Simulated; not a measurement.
**Mg_Si (+1) in a 108-atom cell of SiC (P6_3mc)**

How does the lattice of SiC (P6_3mc) respond to Mg_Si at charge +1, and which states lie at the filling edge? The model is a cell of 108 host atoms with 1 Si taken out and 1 Mg put in.

Program: an electronic-structure code. Level of theory: plane-wave PAW DFT, r2SCAN; relaxation and single points of a defect supercell at fixed charge in a uniform background. Results are calculated unless marked as measured.

### 1. The starting structure

The cell holds 108 atoms: 53 Si, 54 C and 1 Mg. Its edges and angles: a = 9.236 Å, b = 9.236 Å, c = 15.108 Å, α = 90.0°, β = 90.0°, γ = 120.0°. It derives from SiC (space group P6_3mc). Nearest the centre at fractional (0.667, 0.667, 0.500): Mg101 at 0.00 Å, C71 at 1.89 Å, C107 at 1.89 Å, C59 at 1.89 Å, C104 at 1.89 Å, Si77 at 3.08 Å, Si53 at 3.08 Å, Si5 at 3.08 Å. The cell carries charge +1.

Screening for the image-charge correction: ε∞ = (7.09, 7.09, 7.35), ε0 = (10.43, 10.43, 10.95), computed on the host (DFPT, PBEsol, on the r2SCAN cell), and a cell off the functional's own equilibrium shifts the ionic part.

The cell's shortest repeat is 9.2 Å.

The total moment is held at 3 μB.

### 2. Relaxation, r2SCAN

Random displacements of about 0.05 Å break the site symmetry at the start, so that the relaxation can reach a distorted minimum if there is one. Forces are taken at one point at (¼, ¼, ¼). The cell holds 1 electron fewer than the neutral one, with a uniform background that keeps it neutral on the whole. The moment is locked at 3 μB to get this spin state; other moments, where tried, are runs of their own.

The input, qp1_M3.relax/input.yaml:

```yaml
crystal:
  lattice:
    - [3.07866498, 0.0, 0.0]
    - [-1.53933249, 2.66620208, 0.0]
    - [0.0, 0.0, 15.1078644]
  atoms:
    - { symbol: Si, position: [0.33333333, 0.66666667, 0.8329854] }
    - { symbol: Si, position: [0.66666667, 0.33333333, 0.3329854] }
    - { symbol: Si, position: [0.66666667, 0.33333333, 0.66650102] }
    - { symbol: Si, position: [0.33333333, 0.66666667, 0.16650102] }
    - { symbol: Si, position: [0.0, 0.0, 0.49972248] }
    - { symbol: Si, position: [0.0, 0.0, 0.99972248] }
    - { symbol: C, position: [0.0, 0.0, 0.87436694] }
    - { symbol: C, position: [0.0, 0.0, 0.37436694] }
    - { symbol: C, position: [0.33333333, 0.66666667, 0.70799668] }
    - { symbol: C, position: [0.66666667, 0.33333333, 0.20799668] }
    - { symbol: C, position: [0.66666667, 0.33333333, 0.54152848] }
    - { symbol: C, position: [0.33333333, 0.66666667, 0.04152848] }
  supercell: [3, 3, 1]
  defects: [{ substitution: { at: 100, symbol: Mg } }]
total_charge: 1
basis:
  ecutwfc: 500
  xc_grid: 2
hamiltonian:
  xc: r2scan
  pseudopotentials: { kind: paw, paw: { folder: soft_1 } }
kpoints:
  mp_grid: { grid: [1, 1, 1], shift: [0.25, 0.25, 0.25] }
magnetization:
  spin_polarized: true
  initial_magnetization: 3
  spin_locking: { lock_magnetization: hard }
scf:
  occupations: { method: fixed }
  max_iter: 80
output:
  forces: true
  charged_corrections:
    epsilon: [7.09, 7.09, 7.35]
    static_epsilon: [10.43, 10.43, 10.95]
relax:
  f_tol: 0.02
  max_steps: 80
  random_displacement: { amplitude: 0.05, seed: 2743 }
checkpoint:
  write: "../qp1_M3.relax.run"
  compress: false
  write_wavefunctions: true
  write_every: 100000
```

Command:

```
$ dft run input.yaml --threads 4 --pin off --max-ram 15073MiB --backend cpu --events-out ev --progress --plain --runs-dir out
```

Numbers of over 12 decimals in the logs are rounded to 6 here.

Log:

```text
[... repeated set-up lines and file paths are left out, and long positions are rounded to six places ...]
Warning: This run holds its total moment fixed (magnetization.spin_locking.lock_magnetization: hard) and mixes its density by anderson or broyden (scf.mixing.algorithm, typed or taken by auto). [...]
Engine: dft, x86_64-unknown-linux-gnu
Pseudopotentials: kind: paw
Pseudopotential: Si, paw, valence charge 4, recommended cutoff 500 eV (meta_gga), soft_1/Si.paw
Pseudopotential: C, paw, valence charge 4, recommended cutoff 500 eV (meta_gga), soft_1/C.paw
Pseudopotential: Mg, paw, valence charge 10, recommended cutoff 500 eV (meta_gga), soft_1/Mg.paw
Functional definition: r2SCAN
  parameter k0 = 0.174
  parameter k1 = 0.065
  parameter a1 = 4.9479
  exchange = r2scan_x(k0 = k0, k1 = k1, a1 = a1)
  correlation = r2scan_c
Crystal: 108 atoms, lattice volume = 1116.095 Å³
Basis set: ecut = 500 eV, 28399 PW (Γ), exchange–correlation on 144×144×240 points (8 copies of the dense FFT grid, shifted against one another)
Bands: 328, of which v1, the nominal top of the filled ones, is band 219 counted from 1 (218 counted from 0)
Symmetry: 1 space group operations
k-points: 1
Non-local potential: Si, projectors of the file, l = 0: 2, l = 1: 2, l = 2: 1
Non-local potential: C, projectors of the file, l = 0: 2, l = 1: 2, l = 2: 1
Non-local potential: Mg, projectors of the file, l = 0: 3, l = 1: 2, l = 2: 1
PAW form: soft (Blöchl's): semilocal exchange-correlation on the pseudo side does not see the compensation charge
PAW frozen core: Si, regenerated for the run's functional (the file was generated under x = pbe(κ = 0.804, μ = 0.219515), c = pbe(β = 0.066725))
PAW frozen core: C, regenerated for the run's functional (the file was generated under x = pbe(κ = 0.804, μ = 0.219515), c = pbe(β = 0.066725))
PAW frozen core: Mg, regenerated for the run's functional (the file was generated under x = pbe(κ = 0.804, μ = 0.219515), c = pbe(β = 0.066725))
PAW one-centre angular grid: Si, 302 points (default); XC on 160 Gauss nodes
PAW one-centre angular grid: C, 302 points (default); XC on 219 of its mesh's 2255 points in the sphere
PAW one-centre angular grid: Mg, 302 points (default); XC on 224 Gauss nodes
Initial density: superposition of atomic densities (chi_scale 0.1, normalization cell, long waves kept (reshape's long-wave potential 0.42 eV rms))
Starting moments: Σ|m| = 3 μB on 108 of 108 sites
Initial wavefunctions: pseudopotential atomic-orbital guess
Functional: x = r2scan, c = r2scan; τ floored in thin density (d = 2e-4 eV/Å³)
SCF iter   1: F=—  HF=-49499.377928 eV  |F-HF|=—  |Δ(HF+E_count)|=         —  Δρ=7.32e-2 (↑7.32e-2 ↓7.12e-2)  dr2=3.19e2  dr2_τ=7.40e0  dr2_m=7.65e-2  M=3.000 μB ∫|m|=3.007 μB  β_m=1.20  ethr=3.10e-3  ⟨swp⟩=5.0  Hψ=2222  notcnv=0  defer=212
preconditioner: auto → Resta (q_TF=auto, 2.334 Å⁻¹)  ε∞=3.9  [insulator: Δε(μ)=0.090 eV  Ē_g=13.619 eV  n_scr=244 (ndim 8)  ℏωp=23.0 eV  f_vac=0.000  ε∞_Penn≈3.9]
spin=Collinear: Resta preconditioning applied to the charge; magnetization (m = ρ↑ − ρ↓) channel mixes plain (no charge-response kernel on spin).
SCF iter   2: F=—  HF=-49438.572585 eV  |F-HF|=—  |Δ(HF+E_count)|=    6.08e1  Δρ=4.21e-2 (↑4.21e-2 ↓4.19e-2)  dr2=9.56e1  dr2_τ=4.47e-1  dr2_m=2.03e-1  M=3.000 μB ∫|m|=3.546 μB  β_m=1.20  ethr=3.10e-3  ⟨swp⟩=3.0  Hψ=1115  notcnv=0  defer=211  κ⁻¹=1.0e0(r=1)
SCF iter   3: F=—  HF=-49421.666686 eV  |F-HF|=—  |Δ(HF+E_count)|=    1.69e1  Δρ=1.92e-2 (↑1.81e-2 ↓1.92e-2)  dr2=1.43e1  dr2_τ=5.46e-2  dr2_m=9.62e-2  M=3.000 μB ∫|m|=3.528 μB  β_m=1.20  ethr=3.10e-3  ⟨swp⟩=3.5  Hψ=897  notcnv=0  defer=214  κ⁻¹=8.4e-2(r=2)
SCF iter   4: F=—  HF=-49421.824583 eV  |F-HF|=—  |Δ(HF+E_count)|=   1.58e-1  Δρ=1.11e-2 (↑1.11e-2 ↓1.07e-2)  dr2=3.30e0  dr2_τ=2.17e-2  dr2_m=2.03e-2  M=3.000 μB ∫|m|=3.375 μB  β_m=1.20  ethr=3.10e-3  ⟨swp⟩=3.0  Hψ=1054  notcnv=0  defer=214  κ⁻¹=2.1e-2(r=3)
SCF iter   5: F=—  HF=-49422.361814 eV  |F-HF|=—  |Δ(HF+E_count)|=   5.37e-1  Δρ=6.72e-3 (↑6.14e-3 ↓6.72e-3)  dr2=1.50e0  dr2_τ=7.84e-3  dr2_m=2.43e-2  M=3.000 μB ∫|m|=3.360 μB  β_m=1.20  ethr=7.55e-4  ⟨swp⟩=2.0  Hψ=455  notcnv=0  defer=215  κ⁻¹=2.1e-3(r=4)
SCF iter   6: F=—  HF=-49422.422888 eV  |F-HF|=—  |Δ(HF+E_count)|=   6.11e-2  Δρ=4.33e-3 (↑4.27e-3 ↓4.33e-3)  dr2=4.84e-1  dr2_τ=3.67e-3  dr2_m=7.50e-3  M=3.000 μB ∫|m|=3.368 μB  β_m=1.20  ethr=3.43e-4  ⟨swp⟩=3.0  Hψ=784  notcnv=0  defer=215  κ⁻¹=1.7e-3(r=5)
SCF iter   7: F=—  HF=-49422.520499 eV  |F-HF|=—  |Δ(HF+E_count)|=   9.76e-2  Δρ=1.83e-3 (↑1.03e-3 ↓1.83e-3)  dr2=1.74e-1  dr2_τ=1.41e-3  dr2_m=8.85e-3  M=3.000 μB ∫|m|=3.388 μB  β_m=1.20  ethr=1.11e-4  ⟨swp⟩=3.0  Hψ=883  notcnv=0  defer=215  κ⁻¹=4.2e-4(r=6)
SCF iter   8: F=—  HF=-49422.521509 eV  |F-HF|=—  |Δ(HF+E_count)|=   1.01e-3  Δρ=6.41e-4 (↑5.34e-4 ↓6.41e-4)  dr2=1.62e-2  dr2_τ=1.27e-4  dr2_m=5.38e-4  M=3.000 μB ∫|m|=3.355 μB  β_m=1.20  ethr=3.98e-5  ⟨swp⟩=3.0  Hψ=792  notcnv=0  defer=215  κ⁻¹=4.2e-5(r=7)
SCF iter   9: F=—  HF=-49422.523227 eV  |F-HF|=—  |Δ(HF+E_count)|=   1.72e-3  Δρ=3.11e-4 (↑3.06e-4 ↓3.11e-4)  dr2=2.69e-3  dr2_τ=2.75e-5  dr2_m=7.26e-5  M=3.000 μB ∫|m|=3.345 μB  β_m=1.20  ethr=3.72e-6  ⟨swp⟩=2.5  Hψ=825  notcnv=0  defer=215  κ⁻¹=1.0e-5(r=8)
SCF iter  10: F=—  HF=-49422.523342 eV  |F-HF|=—  |Δ(HF+E_count)|=   1.15e-4  Δρ=2.55e-4 (↑2.22e-4 ↓2.55e-4)  dr2=1.76e-3  dr2_τ=1.28e-5  dr2_m=3.76e-5  M=3.000 μB ∫|m|=3.346 μB  β_m=1.20  ethr=6.16e-7  ⟨swp⟩=2.0  Hψ=823  notcnv=0  defer=215  κ⁻¹=5.0e-6(r=8)
SCF iter  11: F=—  HF=-49422.523720 eV  |F-HF|=—  |Δ(HF+E_count)|=   3.78e-4  Δρ=1.17e-4 (↑1.13e-4 ↓1.17e-4)  dr2=3.32e-4  dr2_τ=3.47e-6  dr2_m=8.72e-6  M=3.000 μB ∫|m|=3.347 μB  β_m=1.20  ethr=4.03e-7  ⟨swp⟩=2.0  Hψ=832  notcnv=0  defer=215  κ⁻¹=1.5e-5(r=8)
SCF iter  12: F=—  HF=-49422.523889 eV  |F-HF|=—  |Δ(HF+E_count)|=   1.68e-4  Δρ=3.49e-5 (↑2.74e-5 ↓3.49e-5)  dr2=5.04e-5  dr2_τ=3.66e-7  dr2_m=2.51e-6  M=3.000 μB ∫|m|=3.346 μB  β_m=1.20  ethr=7.60e-8  ⟨swp⟩=2.0  Hψ=873  notcnv=0  defer=215  κ⁻¹=1.4e-5(r=8)
SCF iter  13: F=—  HF=-49422.523896 eV  |F-HF|=—  |Δ(HF+E_count)|=   7.92e-6  Δρ=1.35e-5 (↑1.20e-5 ↓1.35e-5)  dr2=5.36e-6  dr2_τ=3.91e-8  dr2_m=1.75e-7  M=3.000 μB ∫|m|=3.346 μB  β_m=1.20  ethr=2.29e-9  ⟨swp⟩=2.0  Hψ=1922  notcnv=0  κ⁻¹=6.9e-6(r=8)
SCF iter  14: F=-49422.523895 eV  HF=-49422.523896 eV  |F-HF|=9.46e-7  |Δ(HF+E_count)|=   5.16e-7  Δρ=8.71e-6 (↑7.88e-6 ↓8.71e-6)  dr2=2.24e-6  dr2_τ=1.55e-8  dr2_m=5.33e-8  M=3.000 μB ∫|m|=3.347 μB  ethr=1.23e-9  ⟨swp⟩=3.0  Hψ=1415  notcnv=0
SCF 1 converged in 14 iterations: F = -49422.523895 eV  dr2 = 2.24e-6
  greatest PAW one-centre occupation: 1.000 electrons in one spin orbital (limit 2), on the Mg atom at site 100 (counted from 0), in its partial waves of l = 0
relax step   1: F+E_penalty+E_count = -49422.52389498 eV  Δ(F+E_penalty+E_count) = +0.000e0 eV  max|allowed force component| = 5.147e0 eV/Å  Δτ_max = 0.0000 Å  (14 SCF iters, dr2 threshold 1.00e-5 eV, accepted)
[... the SCF cycles and remarks between the steps are left out from here to the last step ...]
relax step   2: F+E_penalty+E_count = -49426.76742971 eV  Δ(F+E_penalty+E_count) = -4.244e0 eV  max|allowed force component| = 2.543e0 eV/Å  Δτ_max = 0.1274 Å  (9 SCF iters, dr2 threshold 1.00e-4 eV, accepted)
relax step   3: F+E_penalty+E_count = -49428.19923408 eV  Δ(F+E_penalty+E_count) = -1.432e0 eV  max|allowed force component| = 3.167e-1 eV/Å  Δτ_max = 0.1529 Å  (8 SCF iters, dr2 threshold 1.00e-4 eV, accepted)
relax step   4: F+E_penalty+E_count = -49428.21309593 eV  Δ(F+E_penalty+E_count) = -1.386e-2 eV  max|allowed force component| = 1.265e-1 eV/Å  Δτ_max = 0.0209 Å  (8 SCF iters, dr2 threshold 6.27e-6 eV, accepted)
relax step   5: F+E_penalty+E_count = -49428.21859695 eV  Δ(F+E_penalty+E_count) = -5.501e-3 eV  max|allowed force component| = 1.801e-2 eV/Å  Δτ_max = 0.0073 Å  (8 SCF iters, dr2 threshold 1.00e-6 eV, accepted)
iter 1 solved again at ethr=4.11e-11 eV; its pass at ethr=3.10e-3 eV (dr2=1.80e-7 eV) is discarded
SCF iter   1: F=—  HF=-49428.218597 eV  |F-HF|=—  |Δ(HF+E_count)|=         —  Δρ=2.31e-6 (↑1.92e-6 ↓2.31e-6)  dr2=1.80e-7  dr2_τ=1.49e-9  dr2_m=6.73e-9  M=3.000 μB ∫|m|=3.359 μB  β_m=1.20  ethr=4.11e-11  ⟨swp⟩=1.0  Hψ=1478  notcnv=0  defer=208
SCF iter   2: F=-49428.218597 eV  HF=-49428.218597 eV  |F-HF|=1.16e-10  |Δ(HF+E_count)|=   3.28e-8  Δρ=1.55e-6 (↑1.41e-6 ↓1.55e-6)  dr2=9.83e-8  dr2_τ=4.45e-10  dr2_m=7.17e-10  M=3.000 μB ∫|m|=3.359 μB  ethr=2.29e-11  ⟨swp⟩=2.0  Hψ=1844  notcnv=0
SCF 6 converged in 2 iterations: F = -49428.218597 eV  dr2 = 9.83e-8
relax step   6: F+E_penalty+E_count = -49428.21859699 eV  Δ(F+E_penalty+E_count) = -3.652e-8 eV  max|allowed force component| = 1.803e-2 eV/Å  Δτ_max = 0.0000 Å  (2 SCF iters, accepted)
NSCF: frozen V_eff on 1 k-points
the band table was solved once a step of the walk had ended and its energy, with any forces and stress, was formed, with the checks that follow a solve (3481 applications of the Hamiltonian). They found nothing against the state; [...]
iter 1 solved again at ethr=2.24e-11 eV; its pass at ethr=3.10e-3 eV (dr2=9.80e-8 eV) is discarded
SCF iter   1: F=—  HF=-49428.218597 eV  |F-HF|=—  |Δ(HF+E_count)|=         —  Δρ=1.55e-6 (↑1.41e-6 ↓1.55e-6)  dr2=9.82e-8  dr2_τ=4.45e-10  dr2_m=7.21e-10  M=3.000 μB ∫|m|=3.359 μB  β_m=1.20  ethr=2.24e-11  ⟨swp⟩=1.0  Hψ=1826  notcnv=0
SCF iter   2: F=-49428.218597 eV  HF=-49428.218597 eV  |F-HF|=1.30e-8  |Δ(HF+E_count)|=   1.19e-8  Δρ=1.09e-6 (↑1.06e-6 ↓1.09e-6)  dr2=4.47e-8  dr2_τ=2.22e-10  dr2_m=5.70e-11  M=3.000 μB ∫|m|=3.359 μB  ethr=2.24e-11  ⟨swp⟩=3.0  Hψ=1354  notcnv=0
SCF 7 converged in 2 iterations: F = -49428.218597 eV  dr2 = 4.47e-8
NSCF: frozen V_eff on 1 k-points
the band table was solved once a step of the walk had ended and its energy, with any forces and stress, was formed, with the checks that follow a solve (2114 applications of the Hamiltonian). They found nothing against the state; [...]
SCF converged after 2 iterations
Stability not checked: this state was not tested for a lower state beside it, because the mixer in use, unlike msr1, does not test its closes by its own steps (another_mixer; see scf.mixing.algorithm and scf.lower_state_search)
Magnetization: 3.0000 μB (220.0000 up, 217.0000 down)
Absolute magnetization: 3.3666 μB (∫|ρ↑−ρ↓|, with the PAW one-centre terms)
Spin contamination: 0.0207 ħ² per cell (⟨S²⟩ above its minimum at these occupations)
Per-site moments (μB) at R_I (Å): [(8.739396461749373e-5, 0.775284), (-0.000571159, 0.776171), (-0.00122818, 0.774849), [... 105 left out ...]
Free energy (F): -49428.218597 eV
Harris-Foulkes:  -49428.218597 eV  (|F-HF|=1.30e-8)
Internal energy: -49428.218597 eV  (E = F + TS)
E sigma→0 (E₀):  -49428.218597 eV
Fermi energy:    9.111360 (↑ 9.111360, ↓ 9.008463) eV
--- Per-component energies (eV) ---
  E_band       = 1018.685880
  E_kinetic    = 7224.130759
  E_local      = -6949.824341  (includes V_loc(G=0)·N_el)
  E_nonlocal   = 2555.529757
  E_hartree    = 2392.733043
  E_xc         = -5440.340267
  E_vxc        = -6332.703412  (∫ρ·V_xc dr)
  E_paw        = -33259.225736  (= ΣΔE_a)
  E_vpaw       = -559.274962  (= ΣTr[D̂ρ^β])
  E_aug_tail   = 0.000760  (compensation charges beyond the density's cutoff)
  E_vtau       = 295.362275  (kinetic-family band-sum trace: ∫τ·v_τ [+ j·A + Jᵃ·Aᵃ] dr)
  E_ewald      = -15945.807620
  E_core_change = -5.414952  (= ΣΔE_core)
  E_smearing   = -0.000000  (= −TS)
  E_closure    = 0.000000  (closes the sum)
  E_deformation_potential = 18.073644  (in the stress; not in F)
  Σ components = -49428.218597   (vs F -49428.218597, Δ=0.00e0)
--- Forces (eV/Å), atoms counted from 1 ---
  atom   1  Si    -0.00211311    -0.00038636    -0.00158901
  atom   2  Si     0.00255577    -0.00116258    -0.00004621
  [... 2 atoms left out ...]
  atom   5  Si    -0.00753901     0.00542205    -0.00659935
  [... 47 atoms left out ...]
  atom  53  Si    -0.00580186     0.00442219    -0.00621157
  [... 5 atoms left out ...]
  atom  59  C     -0.00880836    -0.00478877     0.00932018
  [... 5 atoms left out ...]
  atom  65  Si     0.00075321     0.00831616     0.00399831
  [... 5 atoms left out ...]
  atom  71  C     -0.00225418     0.00202241     0.00025005
  [... 5 atoms left out ...]
  atom  77  Si    -0.00795829    -0.00574182     0.00415263
  [... 11 atoms left out ...]
  atom  89  Si     0.00993496    -0.00550787    -0.00706214
  [... 11 atoms left out ...]
  atom 101  Mg     0.01630588    -0.01131978    -0.01845266
  [... 2 atoms left out ...]
  atom 104  C     -0.00761521     0.00639776     0.00633344
  [... 2 atoms left out ...]
  atom 107  C      0.00324980     0.01318821     0.01267171
  [... 1 atom left out ...]
  max |Σ_I F_I| component: 4.51e-2 eV/Å
--- Charged-cell corrections in eV (Makov–Payne, q = +1.000 e, ε = [10.430, 10.430, 10.950]) ---
  F (periodic)     = -49428.218597  (uncorrected; the corrections below are reported, never added to it)
  E_corr1          = +0.166523  (monopole, q²α_M/2ε̄L, of the cell on which ε is isotropic)
  F Makov-Payne    = -49428.052074  (F + E_corr1; no measured alignment; for a localised charge, not one spread in a band: unchecked)
  no potential alignment in this run, which stands beside a crystal: run the host's input off dft write-host-input, and read the two finished runs by dft place-levels (neither reads a slab, a wire or a sheet, whose cell leaves a vacuum)
--- Band table (eV) ---
  k-point 0 ↑: bands = ["-67.6032", "-32.7386", "-32.7305", "-32.7268", [... 320 left out ...] "18.1628", "18.1853", "18.1989", "18.2446"]
  k-point 0 ↓: bands = ["-67.5664", "-32.6827", "-32.6716", "-32.6679", [... 320 left out ...] "18.1861", "18.2069", "18.2314", "18.2714"]
--- Relaxed structure (6 steps of the walk, 6 accepted, 0 SCFs on fresh bases) ---
  F+E_penalty+E_count = -49428.21859699 eV   max|allowed force component| = 1.803e-2 eV/Å
  atoms:
    - { symbol: Si, position: [0.111370, 0.222109, 0.832983] }
    - { symbol: Si, position: [0.222273, 0.111880, 0.332360] }
    [... 2 atoms left out ...]
    - { symbol: Si, position: [0.002300, 0.003495, 0.499278] }
    [... 47 atoms left out ...]
    - { symbol: Si, position: [0.331045, 0.331806, 0.499443] }
    [... 5 atoms left out ...]
    - { symbol: C, position: [0.543007, 0.419828, 0.546435] }
    [... 5 atoms left out ...]
    - { symbol: Si, position: [0.330814, 0.665885, 0.498840] }
    [... 5 atoms left out ...]
    - { symbol: C, position: [0.543725, 0.790210, 0.546214] }
    [... 5 atoms left out ...]
    - { symbol: Si, position: [0.667909, 0.003163, 0.498803] }
    [... 11 atoms left out ...]
    - { symbol: Si, position: [0.668244, 0.333441, 0.498817] }
    [... 11 atoms left out ...]
    - { symbol: Mg, position: [0.667082, 0.666747, 0.499362] }
    [... 2 atoms left out ...]
    - { symbol: C, position: [0.666493, 0.667694, 0.359589] }
    [... 2 atoms left out ...]
    - { symbol: C, position: [0.915009, 0.791397, 0.546529] }
    [... 1 atom left out ...]
```

It took 7.5 min on 4 threads of Intel Xeon Platinum 8259CL at 2.50GHz (Skylake/Cascade Lake), shared host; peak memory 5.4 GiB.

Relaxation path:

```tsv
step	energy less that of the first step (eV)	largest force component (eV/Å)
1	0.0000	5.1475
2	-4.2435	2.5432
3	-5.6753	0.3167
4	-5.6892	0.1265
5	-5.6947	0.0180
6	-5.6947	0.0180
```

The atoms that moved most (Å, from the sites as typed, ahead of the random displacement, the mean shift of all atoms taken out):

```tsv
atom	dx	dy	dz	length
C107	0.179	0.107	0.078	0.223
C104	-0.006	0.007	-0.221	0.221
C59	-0.002	-0.199	0.077	0.213
C71	-0.166	0.098	0.073	0.206
Si62	-0.027	0.018	-0.023	0.040
Si99	0.000	-0.002	0.037	0.037
Si98	0.020	0.020	-0.021	0.035
Si50	-0.006	-0.024	-0.025	0.035
```

The largest force component ends at 0.0180 eV/Å, within the tolerance of 0.02 eV/Å. The energy fell by 5.69 eV, counted from the randomly displaced start.

Neighbours of Mg101 at the end:

```tsv
atom	distance (Å)
C71	2.097
C59	2.099
C107	2.107
C104	2.112
Si89	3.084
Si29	3.089
Si53	3.099
Si65	3.102
Si5	3.103
Si77	3.103
Si98	3.112
Si99	3.113
Si50	3.114
Si51	3.115
Si63	3.119
Si62	3.121
```

[end of part 1 of 2]

[Logs are printed without paths, hosts, clocks, repeated set-up lines and the standing remarks that a program may print on its own settings, such as how far it seeks lower states.]

[Hosts, paths, dates, database ids (printed as entryN), source tags and the programs' standing remarks are cut or masked in the printed files.]

[A defect's name tells the site on which it was built; relaxed atoms can leave that site.]

[For some hosts the program warned that the k-mesh of the response run may be too coarse for force constants and the static dielectric constant; such warnings are not shown here.]
